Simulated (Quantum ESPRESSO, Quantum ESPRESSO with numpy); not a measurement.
# CdS (Greenockite): band edges against volume, part 2 of 2

How do the gap and the masses of CdS (Greenockite) follow its volume? The cell was relaxed beforehand at this level; its volume lies 1.4 % under that of the starting entry.

Quantum ESPRESSO 7.5; DFT PBEsol, scalar-relativistic, plane waves, GBRV ultrasoft pseudopotentials.

So far, gap (eV): step 4 (band edges, V/V0 = 1) 1.06; step 8 (cell volume +2.0 %) 1.01; step 10 (cell volume -4.0 %) 1.14; step 12 (cell volume +4.0 %) 0.972; step 14 (cell volume -6.0 %) 1.18.

The database entry behind the starting cell differs from later determinations by our own check (about 0.35 % long), so it need not match the best structure at ambient conditions.

## 16. Band edges, V/V0 = 1.06

Contents of bands.in:

```
&control
  verbosity = 'high'
   calculation = 'bands'
   prefix = 'x'
   outdir = './tmp'
   pseudo_dir = './pseudo'
/
&system
  nbnd = 28
   ibrav = 0
   nat = 4
   ntyp = 2
   ecutwfc = 40.0
   ecutrho = 240.0
   occupations = 'smearing'
   smearing = 'gaussian'
   degauss = 0.001
/
&electrons
  diago_full_acc = .true.
  diago_thr_init = 1.0d-9
   conv_thr = 1.0d-10
   mixing_beta = 0.7
   electron_maxstep = 100
/
ATOMIC_SPECIES
 Cd    112.4140  Cd.upf
 S      32.0600  S.upf
CELL_PARAMETERS angstrom
     4.209056236    0.000000000    0.000000000
    -2.104528118    3.645149626    0.000000000
     0.000000000    0.000000000    6.845728084
ATOMIC_POSITIONS crystal
 Cd     0.333333333   0.666666667  -0.000788717
 Cd     0.666666667   0.333333333   0.499211283
 S      0.333333333   0.666666667   0.375788717
 S      0.666666667   0.333333333   0.875788717
K_POINTS crystal
 106
   0.000000000  0.000000000  0.000000000 1
   0.005359137 -0.002679568  0.000000000 1
   0.000000000  0.004641149  0.000000000 1
   0.000000000  0.000000000  0.008716252 1
   0.003789482  0.001387047  0.000000000 1
   0.003789482 -0.005176529  0.000000000 1
   0.003789482 -0.001894741  0.006163321 1
   0.003789482 -0.001894741 -0.006163321 1
      [... 98 more points cut here ...]
```

On the command line:

```
$ OMP_NUM_THREADS=1 mpirun -n 4 pw.x -nk 4 -in bands.in > bands.out
```

Run time: 70 s. Hardware: 4 MPI ranks of Arm Neoverse N1, shared host; peak memory 0.13 GiB.

Principal masses from central differences at 0.008 and 0.03 1/Å; none where several bands meet, where no mass tensor could be fitted or where the gap at the point is too small for a parabola; 0.04 and 0.08 1/Å away from Γ, extrapolated to zero step, since the plane-wave count jumps with k. Band extrema:

```tsv
band	point	k1	k2	k3	valleys in the zone	degeneracy	E - E_VBM (eV)	direct gap there (eV)	m1 (m_e)	m2 (m_e)	m3 (m_e)	DOS mass of one valley (m_e)	conductivity mass (m_e)	non-parabolicity (1/eV)
conduction	Γ	0	0	0	1	1	0.93	0.93	0.102	0.108	0.108	0.106	0.106	1
valence	Γ	0	0	0	1	2	0	0.93	-	-	-	-	-	-
```

The gap is 0.930 eV, -126 meV against the first member of the series.

## 17. Cell, V/V0 = 0.91

The cell differs from the one that the last finished run ended in (a 4.209 → 4.000 Å, b 4.209 → 4.000 Å, c 6.846 → 6.506 Å).

Contents of relax.in:

```
&control
   calculation = 'vc-relax'
   prefix = 'x'
   outdir = './tmp'
   pseudo_dir = './pseudo'
   tprnfor = .true.
   tstress = .true.
   forc_conv_thr = 1.5d-04
   etot_conv_thr = 1.0d-06
   nstep = 40
/
&system
   ibrav = 0
   nat = 4
   ntyp = 2
   ecutwfc = 40.0
   ecutrho = 240.0
   occupations = 'smearing'
   smearing = 'gaussian'
   degauss = 0.001
/
&electrons
   conv_thr = 1.0d-10
   mixing_beta = 0.7
   electron_maxstep = 100
/
&ions
/
&cell
   press_conv_thr = 0.1
   cell_dofree = 'shape'
/
ATOMIC_SPECIES
 Cd    112.4140  Cd.upf
 S      32.0600  S.upf
CELL_PARAMETERS angstrom
     4.000336922    0.000000000    0.000000000
    -2.000168461    3.464393398    0.000000000
     0.000000000    0.000000000    6.506261090
ATOMIC_POSITIONS crystal
 Cd     0.333333333   0.666666667  -0.000788717
 Cd     0.666666667   0.333333333   0.499211283
 S      0.333333333   0.666666667   0.375788717
 S      0.666666667   0.333333333   0.875788717
K_POINTS automatic
 6 6 4 0 0 0
```

On the command line:

```
$ OMP_NUM_THREADS=1 mpirun -n 4 pw.x -nk 4 -in relax.in > relax.out
```

Elapsed: 2.1 min, on 4 MPI ranks; peak memory 0.13 GiB; 8.3 min of CPU time.

The pressure is 7.17 GPa.

## 18. Band edges, V/V0 = 0.91

Contents of bands.in:

```
&control
  verbosity = 'high'
   calculation = 'bands'
   prefix = 'x'
   outdir = './tmp'
   pseudo_dir = './pseudo'
/
&system
  nbnd = 28
   ibrav = 0
   nat = 4
   ntyp = 2
   ecutwfc = 40.0
   ecutrho = 240.0
   occupations = 'smearing'
   smearing = 'gaussian'
   degauss = 0.001
/
&electrons
  diago_full_acc = .true.
  diago_thr_init = 1.0d-9
   conv_thr = 1.0d-10
   mixing_beta = 0.7
   electron_maxstep = 100
/
ATOMIC_SPECIES
 Cd    112.4140  Cd.upf
 S      32.0600  S.upf
CELL_PARAMETERS angstrom
     3.997079960    0.000000000    0.000000000
    -1.998539980    3.461572787    0.000000000
     0.000000000    0.000000000    6.516868471
ATOMIC_POSITIONS crystal
 Cd     0.333333333   0.666666667  -0.000356016
 Cd     0.666666667   0.333333333   0.499643984
 S      0.333333333   0.666666667   0.375356016
 S      0.666666667   0.333333333   0.875356016
K_POINTS crystal
 106
   0.000000000  0.000000000  0.000000000 1
   0.005089240 -0.002544620  0.000000000 1
   0.000000000  0.004407411  0.000000000 1
   0.000000000  0.000000000  0.008297535 1
   0.003598636  0.001317192  0.000000000 1
   0.003598636 -0.004915829  0.000000000 1
   0.003598636 -0.001799318  0.005867243 1
   0.003598636 -0.001799318 -0.005867243 1
      [... 98 more points cut here ...]
```

On the command line:

```
$ OMP_NUM_THREADS=1 mpirun -n 4 pw.x -nk 4 -in bands.in > bands.out
```

It took 43 s on 4 MPI ranks; peak memory 0.13 GiB; 2.9 min of CPU time.

Principal masses from central differences at 0.008 and 0.03 1/Å; none where several bands meet, where no mass tensor could be fitted or where the gap at the point is too small for a parabola; 0.04 and 0.08 1/Å away from Γ, extrapolated to zero step, since the plane-wave count jumps with k. Band extrema:

```tsv
band	point	k1	k2	k3	valleys in the zone	degeneracy	E - E_VBM (eV)	direct gap there (eV)	m1 (m_e)	m2 (m_e)	m3 (m_e)	DOS mass of one valley (m_e)	conductivity mass (m_e)	non-parabolicity (1/eV)
conduction	Γ	0	0	0	1	1	1.244	1.244	0.123	0.133	0.133	0.129	0.129	-
valence	Γ	0	0	0	1	2	0	1.244	-	-	-	-	-	-
```

The gap is 1.244 eV, +188 meV against the first member of the series.

## 19. Cell, V/V0 = 0.88

The cell differs from the one that the last finished run ended in (a 3.997 → 3.956 Å, b 3.997 → 3.956 Å, c 6.517 → 6.434 Å).

Edit relax.in of step 17 so:

```diff
@@ -36,5 +36,5 @@
 CELL_PARAMETERS angstrom
-     4.000336922    0.000000000    0.000000000
-    -2.000168461    3.464393398    0.000000000
-     0.000000000    0.000000000    6.506261090
+     3.955885054    0.000000000    0.000000000
+    -1.977942527    3.425896952    0.000000000
+     0.000000000    0.000000000    6.433963316
 ATOMIC_POSITIONS crystal
```

On the command line:

```
$ OMP_NUM_THREADS=1 mpirun -n 4 pw.x -nk 4 -in relax.in > relax.out
```

The job ended after 2.4 min (4 MPI ranks; peak memory 0.13 GiB; 9.5 min of CPU time).

The pressure is 10.51 GPa.

## 20. Band edges, V/V0 = 0.88

Contents of bands.in:

```
&control
  verbosity = 'high'
   calculation = 'bands'
   prefix = 'x'
   outdir = './tmp'
   pseudo_dir = './pseudo'
/
&system
  nbnd = 28
   ibrav = 0
   nat = 4
   ntyp = 2
   ecutwfc = 40.0
   ecutrho = 240.0
   occupations = 'smearing'
   smearing = 'gaussian'
   degauss = 0.001
/
&electrons
  diago_full_acc = .true.
  diago_thr_init = 1.0d-9
   conv_thr = 1.0d-10
   mixing_beta = 0.7
   electron_maxstep = 100
/
ATOMIC_SPECIES
 Cd    112.4140  Cd.upf
 S      32.0600  S.upf
CELL_PARAMETERS angstrom
     3.949856419    0.000000000    0.000000000
    -1.974928209    3.420676000    0.000000000
     0.000000000    0.000000000    6.453618523
ATOMIC_POSITIONS crystal
 Cd     0.333333333   0.666666667  -0.000010817
 Cd     0.666666667   0.333333333   0.499989183
 S      0.333333333   0.666666667   0.375010817
 S      0.666666667   0.333333333   0.875010817
K_POINTS crystal
 106
   0.000000000  0.000000000  0.000000000 1
   0.005029113 -0.002514557  0.000000000 1
   0.000000000  0.004355340  0.000000000 1
   0.000000000  0.000000000  0.008217002 1
   0.003556120  0.001301630  0.000000000 1
   0.003556120 -0.004857751  0.000000000 1
   0.003556120 -0.001778060  0.005810298 1
   0.003556120 -0.001778060 -0.005810298 1
      [... 98 more points cut here ...]
```

On the command line:

```
$ OMP_NUM_THREADS=1 mpirun -n 4 pw.x -nk 4 -in bands.in > bands.out
```

Elapsed: 42 s, on 4 MPI ranks; peak memory 0.13 GiB; 2.8 min of CPU time.

Principal masses from central differences at 0.008 and 0.03 1/Å; none where several bands meet, where no mass tensor could be fitted or where the gap at the point is too small for a parabola; 0.04 and 0.08 1/Å away from Γ, extrapolated to zero step, since the plane-wave count jumps with k. Band extrema:

```tsv
band	point	k1	k2	k3	valleys in the zone	degeneracy	E - E_VBM (eV)	direct gap there (eV)	m1 (m_e)	m2 (m_e)	m3 (m_e)	DOS mass of one valley (m_e)	conductivity mass (m_e)	non-parabolicity (1/eV)
conduction	Γ	0	0	0	1	1	1.303	1.303	0.127	0.138	0.138	0.134	0.134	-
valence	Γ	0	0	0	1	2	0	1.303	-	-	-	-	-	-
```

The gap is 1.303 eV, +246 meV against the first member of the series.

## 21. The series

This step: DFT PBEsol, scalar-relativistic, plane waves, GBRV ultrasoft pseudopotentials (Quantum ESPRESSO with numpy post-processing).

Volume imposed, shape and ions relaxed. Series, by row:

```tsv
V/V0	strain of the first free axis	strain of the second free axis	pressure (GPa)	volume (Å³/atom)	gap (eV)	VBM	CBM	electron conductivity mass (m_e)	hole conductivity mass (m_e)	next valence level below the top (eV)
0.88	-	-	10.51	21.8	1.303	Γ	Γ	0.134	1.01	0.0918
0.91	-	-	7.17	22.54	1.244	Γ	Γ	0.129	1.06	0.077
0.94	-	-	4.35	23.29	1.182	Γ	Γ	0.125	1.11	0.0657
0.96	-	-	2.73	23.78	1.142	Γ	Γ	0.122	1.15	0.0573
0.98	-	-	1.27	24.28	1.099	Γ	Γ	0.119	1.18	0.053
1	-	-	-0.03	24.77	1.056	Γ	Γ	0.116	1.22	0.0491
1.02	-	-	-1.2	25.27	1.014	Γ	Γ	0.112	1.25	0.0455
1.04	-	-	-2.24	25.76	0.9717	Γ	Γ	0.109	1.29	0.0422
1.06	-	-	-3.18	26.26	0.93	Γ	Γ	0.106	1.33	0.0392
```

## 22. Outcome

```yaml
v_v0_0p88: gap 1.303 eV, electron conductivity mass 0.134 mₑ, pressure 10.5 GPa
v_v0_0p91: gap 1.244 eV, electron conductivity mass 0.129 mₑ, pressure 7.2 GPa
v_v0_0p94: gap 1.182 eV, electron conductivity mass 0.125 mₑ, pressure 4.3 GPa
v_v0_0p96: gap 1.142 eV, electron conductivity mass 0.122 mₑ, pressure 2.7 GPa
v_v0_0p98: gap 1.099 eV, electron conductivity mass 0.119 mₑ, pressure 1.3 GPa
v_v0_1: gap 1.056 eV, electron conductivity mass 0.116 mₑ, pressure 0.0 GPa
v_v0_1p02: gap 1.014 eV, electron conductivity mass 0.112 mₑ, pressure -1.2 GPa
v_v0_1p04: gap 0.972 eV, electron conductivity mass 0.109 mₑ, pressure -2.2 GPa
v_v0_1p06: gap 0.930 eV, electron conductivity mass 0.106 mₑ, pressure -3.2 GPa
```

**Reading.** A parabola through the 5 volumes nearest rest with the conduction minimum at Γ gives dE_g/dlnV = -2.13 eV at V/V0 = 1, and the pressures give a bulk modulus of 62 GPa there, so the gap moves by 34 meV/GPa. The structure type is kept, and no dislocations or phase changes relieve the strain. Masses in the series are curvatures where the edge is a single band and thermal averages where it is degenerate or crowded, so they are not all alike in kind. Semilocal functionals usually give gaps that are too small, and light masses that are too light along with them. Spin–orbit coupling is left out, which can shift and split bands of the heavier elements.

[Launcher and loader lines and one remark on files are left out of these logs.]

[Logs are printed without paths, hosts, clocks, repeated set-up lines and the standing remarks that a program may print on its own settings, such as how far it seeks lower states.]

[Hosts, paths, dates, database ids (printed as entryN), source tags and the programs' standing remarks are cut or masked in the printed files.]
